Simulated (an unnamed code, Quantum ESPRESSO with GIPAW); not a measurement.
# Solid-state NMR of YOF by GIPAW

Aim: the magnetic shielding tensor of every site in YOF and the field gradients at its nuclei.

Main program and level: Quantum ESPRESSO with GIPAW 8.0dev (patched build); DFT, PBEsol, plane-wave PAW (pslibrary 1.0.0 recipes), scalar-relativistic, GIPAW; a patched development version of the program.

## 1. The starting structure

It takes space group P4/nmm (No. 129, tetragonal). The conventional cell has a = 3.832 Å, b = 3.832 Å, c = 5.447 Å, α = 90.00°, β = 90.00°, γ = 90.00°. Nearest to Y lie 4 O at 2.23 Å and 4 F at 2.48 Å. F has 4 Y at 2.48 Å nearest. O has 4 Y at 2.23 Å nearest. Farther neighbours and most contacts between anions are not listed.

Coordinates:

```cif
data_structure
_symmetry_space_group_name_H-M 'P4/nmm:1'
_symmetry_Int_Tables_number 129
_cell_length_a 3.8323
_cell_length_b 3.8323
_cell_length_c 5.4467
_cell_angle_alpha 90.000
_cell_angle_beta 90.000
_cell_angle_gamma 90.000
_cell_volume 79.99
loop_
_atom_site_label
_atom_site_type_symbol
_atom_site_symmetry_multiplicity
_atom_site_Wyckoff_symbol
_atom_site_fract_x
_atom_site_fract_y
_atom_site_fract_z
_atom_site_occupancy
Y1 Y 2 c 0.00000 0.50000 0.28963 1
F1 F 2 a 0.00000 0.00000 0.00000 1
O1 O 2 b 0.50000 0.50000 0.50000 1
```

The cell is a computed entry of the Materials Project; it need not be the form that is stable at ambient conditions.

This structure had its atoms relaxed beforehand (DFT, PBEsol, plane-wave PAW, default files (PAW set soft_2), scalar-relativistic, the unnamed code), starting from the database entry, since shieldings follow bond lengths closely.

## 2. Self-consistent run

First the ground state. The response equations take the occupied wavefunctions as exact, so conv_thr is set much tighter than for an energy. No empty states are asked for: the response is solved without them. The mesh has a spacing of 0.41 Å⁻¹ at most. The PAW files were made with ld1.x from the pslibrary 1.0.0 recipes, with GIPAW reconstruction switched on (the recipe of F slightly mended, as the packaged one fails to give a sound file).

scf.in

```
&control
  calculation = 'scf'
  prefix = 'x'
  outdir = './tmp/'
  pseudo_dir = './'
/
&system
  ibrav = 0
  nat = 6
  ntyp = 3
  ecutwfc = 55
  ecutrho = 330
  nbnd = 24
/
&electrons
  conv_thr = 1.0d-10
  mixing_beta = 0.7
  electron_maxstep = 100
/
ATOMIC_SPECIES
  Y 88.906 Y.pbesol-spn-kjpaw_psl.1.0.0-gipaw.UPF
  F 18.998 F.pbesol-n-kjpaw_psl.1.0.0-gipaw.UPF
  O 15.999 O.pbesol-n-kjpaw_psl.1.0.0-gipaw.UPF
CELL_PARAMETERS angstrom
  3.83226895 0.00000000 0.00000000
  0.00000000 3.83226895 0.00000000
  0.00000000 0.00000000 5.44665878
ATOMIC_POSITIONS crystal
  Y 0.00000000 0.50000000 0.28962707
  Y 0.50000000 0.00000000 0.71037293
  F -0.00000000 -0.00000000 -0.00000000
  F 0.50000000 0.50000000 -0.00000000
  O 0.50000000 0.50000000 0.50000000
  O 0.00000000 0.00000000 0.50000000
K_POINTS automatic
  4 4 3 1 1 1
```

On the command line:

```console
$ mpirun -np 2 pw.x -nk 2 -in scf.in > scf.out
```

The log of the run:

```text
using ibrav=0 with symmetry is DISCOURAGED, use correct ibrav instead

     bravais-lattice index     =            0
     lattice parameter (alat)  =       7.2419  a.u.
     unit-cell volume          =     539.8073 (a.u.)^3
     number of atoms/cell      =            6
     number of atomic types    =            3
     number of electrons       =        48.00
     number of Kohn-Sham states=           24
     kinetic-energy cutoff     =      55.0000  Ry
     charge density cutoff     =     330.0000  Ry
     scf convergence threshold =      1.0E-10
     mixing beta               =       0.7000
     number of iterations used =            8  plain     mixing
     Exchange-correlation= SLA-PW-PSX-PSC
                           (   1   4  10   8   0   0   0)
[...]
Y                11.00    88.90600     Y ( 1.00)
     F                 7.00    18.99800     F ( 1.00)
     O                 6.00    15.99900     O ( 1.00)

     16 Sym. Ops., with inversion, found ( 8 have fractional translation)
[...]
number of k points=     6
[...]
Dense  grid:    54627 G-vectors     FFT dimensions: (  48,  48,  60)

     Smooth grid:    29757 G-vectors     FFT dimensions: (  36,  36,  50)

     Check: negative core charge=   -0.000004

     Initial potential from superposition of free atoms

     starting charge      47.9925, renormalised to      48.0000
     Starting wfcs are   42 randomized atomic wfcs

     Self-consistent Calculation

     iteration #  1     ecut=    55.00 Ry     beta= 0.70
     Davidson diagonalization with overlap
     ethr =  1.00E-02,  avg # of iterations =  1.0

     total energy              =    -757.34001366 Ry
     estimated scf accuracy    <       1.59468856 Ry

     iteration #  2     ecut=    55.00 Ry     beta= 0.70
     Davidson diagonalization with overlap
     ethr =  3.32E-03,  avg # of iterations =  5.2

     total energy              =    -757.83585214 Ry
     estimated scf accuracy    <       2.19584374 Ry

     iteration #  3     ecut=    55.00 Ry     beta= 0.70
     Davidson diagonalization with overlap
     ethr =  3.32E-03,  avg # of iterations =  5.8

     total energy              =    -758.10575206 Ry
     estimated scf accuracy    <       0.07268096 Ry

[...]
total energy              =    -758.18934619 Ry
[...]
iteration # 20     ecut=    55.00 Ry     beta= 0.70
     Davidson diagonalization with overlap
     ethr =  4.85E-11,  avg # of iterations =  1.8

     total energy              =    -758.18934618 Ry
     estimated scf accuracy    <       0.00000002 Ry

     iteration # 21     ecut=    55.00 Ry     beta= 0.70
     Davidson diagonalization with overlap
     ethr =  3.33E-11,  avg # of iterations =  6.0

     End of self-consistent calculation
     [one-electron energies left out]

!    total energy              =    -758.18934619 Ry
     total all-electron energy =    -14233.128642 Ry
     estimated scf accuracy    <          7.2E-11 Ry

     The total energy is the sum of the following terms:
     one-electron contribution =     -78.38320762 Ry
     hartree contribution      =      69.89462774 Ry
     xc contribution           =     -69.61443096 Ry
     ewald contribution        =    -246.11186111 Ry
     one-center paw contrib.   =    -433.97447424 Ry

     convergence has been achieved in  21 iterations
[...]
JOB DONE.
```

Elapsed: 22 s, on 2 MPI ranks of Arm Neoverse V2, shared host; peak memory 0.35 GiB.

It converged in 21 cycles to an estimated accuracy of 7e-11 Ry, on 6 irreducible k-points.

## 3. GIPAW: job nmr

A uniform field breaks periodicity, so gipaw.x applies it as a wave of small q and takes the limit. It solves for the first-order states, builds the induced current and gets the field at each nucleus by Biot–Savart; the PAW spheres add what the smooth waves miss near the nuclei. pawproj makes the reconstruction use the PAW data sets' own projectors.

nmr.in

```
&inputgipaw
  job = 'nmr'
  prefix = 'x'
  tmp_dir = './tmp/'
  restart_mode = 'from_scratch'
  verbosity = 'low'
  q_gipaw = 0.01
  spline_ps = .true.
  conv_threshold = 1.0d-14
  use_nmr_macroscopic_shape = .false.
  pawproj(1) = .true.
  pawproj(2) = .true.
  pawproj(3) = .true.
/
```

On the command line:

```console
$ mpirun -np 2 gipaw.x -in nmr.in > nmr.out
```

The log of the run:

```text
[banner, memory and clock lines left out]
[a note of our patched build left out]

     Parallelizing q-star over 1 images

     IMPORTANT: XC functional enforced from input :
     Exchange-correlation= PBESOL
                           (   1   4  10   8   0   0   0)
     Any further DFT definition will be discarded
     Please, verify this is what you really want

     Check: negative core charge=   -0.000004
[...]
projs nearly linearly dependent: l=0  n1,n2= 1, 2  s=  0.99281050
[...]
alpha_pv=     79.3846 eV

     spline_ps is .false., expect some extrapolation errors

     q-space interpolation up to    66.00 Rydberg

     GIPAW job: nmr
     NMR macroscopic correction: no
[...]
Computing the magnetic susceptibility     isolve=0    ethr=  0.1000E-13
     Starting from scratch
     k-point #    1 of     6      pool #  1    cpu time:       1.3
[...]
End of magnetic susceptibility calculation

     f-sum rule (1st term):
           -47.8067          0.0000          0.0000
             0.0000        -47.8067          0.0000
             0.0000          0.0000        -47.8068

     f-sum rule (2nd term):
            -1.1383          0.0000          0.0000
             0.0000         -1.1383          0.0000
             0.0000          0.0000         -1.1349

     f-sum rule (should be   -48.9413):
           -48.9450          0.0000          0.0000
             0.0000        -48.9450          0.0000
             0.0000          0.0000        -48.9417

[... susceptibilities left out ...]
     Contributions to the NMR chemical shifts: -------------------------------

     Macroscopic shape contribution in ppm:                    0.00
             0.0000          0.0000          0.0000
             0.0000          0.0000          0.0000
             0.0000          0.0000          0.0000

     Core contribution in ppm:

     Atom  1  Y   pos: (  0.000000  0.500000  0.411636)  core sigma:        3553.05
     Atom  2  Y   pos: (  0.500000  0.000000  1.009626)  core sigma:        3553.05
     Atom  3  F   pos: ( -0.000000 -0.000000 -0.000000)  core sigma:         305.83
     Atom  4  F   pos: (  0.500000  0.500000  0.000000)  core sigma:         305.83
     Atom  5  O   pos: (  0.500000  0.500000  0.710631)  core sigma:         270.50
     Atom  6  O   pos: (  0.000000  0.000000  0.710631)  core sigma:         270.50

     Bare contribution in ppm:

     Atom  1  Y   pos: (  0.000000  0.500000  0.411636)  bare sigma:          64.81
[...]
Atom  2  Y   pos: (  0.500000  0.000000  1.009626)  bare sigma:          64.81
[...]
Atom  3  F   pos: ( -0.000000 -0.000000 -0.000000)  bare sigma:          76.19
[...]
Atom  4  F   pos: (  0.500000  0.500000  0.000000)  bare sigma:          76.19
[...]
Atom  5  O   pos: (  0.500000  0.500000  0.710631)  bare sigma:         -66.57
[...]
Atom  6  O   pos: (  0.000000  0.000000  0.710631)  bare sigma:         -66.57
[...]
Diamagnetic contribution in ppm:

     Atom  1  Y   pos: (  0.000000  0.500000  0.411636)  dia sigma:         -28.20
[...]
Atom  2  Y   pos: (  0.500000  0.000000  1.009626)  dia sigma:         -28.20
[...]
Atom  3  F   pos: ( -0.000000 -0.000000 -0.000000)  dia sigma:          43.09
[...]
Atom  4  F   pos: (  0.500000  0.500000  0.000000)  dia sigma:          43.09
[...]
Atom  5  O   pos: (  0.500000  0.500000  0.710631)  dia sigma:          17.64
[...]
Atom  6  O   pos: (  0.000000  0.000000  0.710631)  dia sigma:          17.64
[...]
Paramagnetic contribution in ppm:

     Atom  1  Y   pos: (  0.000000  0.500000  0.411636)  para sigma:       -1987.38
[...]
Atom  2  Y   pos: (  0.500000  0.000000  1.009626)  para sigma:       -1987.38
[...]
Atom  3  F   pos: ( -0.000000 -0.000000 -0.000000)  para sigma:         102.56
[...]
Atom  4  F   pos: (  0.500000  0.500000  0.000000)  para sigma:         102.56
[...]
Atom  5  O   pos: (  0.500000  0.500000  0.710631)  para sigma:        -214.13
[...]
Atom  6  O   pos: (  0.000000  0.000000  0.710631)  para sigma:        -214.13
[...]
Paramagnetic US occ-occ contribution in ppm:

     Atom  1  Y   pos: (  0.000000  0.500000  0.411636)  para_oo sigma:          -7.77
[...]
Atom  2  Y   pos: (  0.500000  0.000000  1.009626)  para_oo sigma:          -7.77
[...]
Atom  3  F   pos: ( -0.000000 -0.000000 -0.000000)  para_oo sigma:           0.02
[...]
Atom  4  F   pos: (  0.500000  0.500000  0.000000)  para_oo sigma:           0.02
[...]
Atom  5  O   pos: (  0.500000  0.500000  0.710631)  para_oo sigma:           0.47
[...]
Atom  6  O   pos: (  0.000000  0.000000  0.710631)  para_oo sigma:           0.47
[...]
Paramagnetic US L_R Q_R contribution in ppm:

     Atom  1  Y   pos: (  0.000000  0.500000  0.411636)  para_lq sigma:         928.01
[...]
Atom  2  Y   pos: (  0.500000  0.000000  1.009626)  para_lq sigma:         928.01
[...]
Atom  3  F   pos: ( -0.000000 -0.000000 -0.000000)  para_lq sigma:        -311.20
[...]
Atom  4  F   pos: (  0.500000  0.500000  0.000000)  para_lq sigma:        -311.20
[...]
Atom  5  O   pos: (  0.500000  0.500000  0.710631)  para_lq sigma:        -214.67
[...]
Atom  6  O   pos: (  0.000000  0.000000  0.710631)  para_lq sigma:        -214.67
[...]
Total NMR chemical shifts in ppm: ---------------------------------------
     (adopting the Simpson convention for anisotropy and asymmetry)-----------

     Atom  1  Y   pos: (  0.000000  0.500000  0.411636)  Total sigma:        2522.53
          2500.8445          0.0000          0.0000
            -0.0000       2500.8445         -0.0000
             0.0000          0.0000       2565.8912

     Y       1    anisotropy:     65.05    eta:    0.0000
[...]
Atom  2  Y   pos: (  0.500000  0.000000  1.009626)  Total sigma:        2522.53
[... its tensor is left out ...]
     Atom  3  F   pos: ( -0.000000 -0.000000 -0.000000)  Total sigma:         216.49
           221.0741          0.0000          0.0000
             0.0000        221.0741         -0.0000
             0.0000         -0.0000        207.3310

     F       3    anisotropy:    -13.74    eta:    0.0000
[...]
Atom  4  F   pos: (  0.500000  0.500000  0.000000)  Total sigma:         216.49
[... its tensor is left out ...]
     Atom  5  O   pos: (  0.500000  0.500000  0.710631)  Total sigma:        -206.75
          -211.4860          0.0000          0.0000
            -0.0000       -211.4860         -0.0000
            -0.0000         -0.0000       -197.2815

     O       5    anisotropy:     14.20    eta:    0.0000
[...]
Atom  6  O   pos: (  0.000000  0.000000  0.710631)  Total sigma:        -206.75
[... its tensor is left out ...]
```

Wall time 2.5 min (2 MPI ranks); peak memory 0.27 GiB.

The f-sum rule is met to 0.0037 of 48.9 (0.008 %). Converged shieldings require that this miss be small, but a small miss does not prove them.

From the symmetric part of each tensor, with principal values σ11 ≤ σ22 ≤ σ33: σ_iso is their mean, the span is σ33 − σ11 and the skew 3(σ_iso − σ22)/span. (gipaw.x prints an anisotropy in another convention.)

| site | atom no. | atoms in cell | σ_iso (ppm) | span (ppm) | skew |
| --- | --- | --- | --- | --- | --- |
| Y | 1 | 2 | 2522.5 | 65.0 | 1.00 |
| F | 3 | 2 | 216.5 | 13.7 | -1.00 |
| O | 5 | 2 | -206.8 | 14.2 | 1.00 |

The macroscopic shape term is switched off. For a spherical sample the valence susceptibility of this run would add about 7 ppm to every site, a rough estimate, since the susceptibility converges slowly and lacks part of the PAW terms. Differences within the crystal don't depend on it, but shieldings of different compounds can't be compared to better than a few ppm without it.

An axis of order three or more runs through Y, F and O, so two principal values coincide and the skew is ±1. In this run the largest span among the lighter atoms is that of O (site symmetry -4m2), with principal values -211.5, -211.5 and -197.3 ppm.

How the isotropic values are made up (ppm). The core part is that of the free atom's core; bare is the current of the smooth valence states; the last two are what the PAW spheres add to the diamagnetic and the paramagnetic current:

| site | core | bare | reconstruction, dia | reconstruction, para |
| --- | --- | --- | --- | --- |
| Y | 3553.1 | 64.8 | -28.2 | -1067.1 |
| F | 305.8 | 76.2 | 43.1 | -208.6 |
| O | 270.5 | -66.6 | 17.6 | -428.3 |

(Continued in part 2 of 2.)

[Banner, clock, file and message-heading lines were taken out of the pw.x and gipaw.x logs.]

[Logs are printed without paths, hosts, clocks, repeated set-up lines and the standing remarks that a program may print on its own settings, such as how far it seeks lower states.]

[Hosts, paths, dates, database ids (printed as entryN), source tags and the programs' standing remarks are cut or masked in the printed files.]

[Where no reference line passes its bar on scatter, no shift is given, so a measured shift of this compound may stand uncompared.]
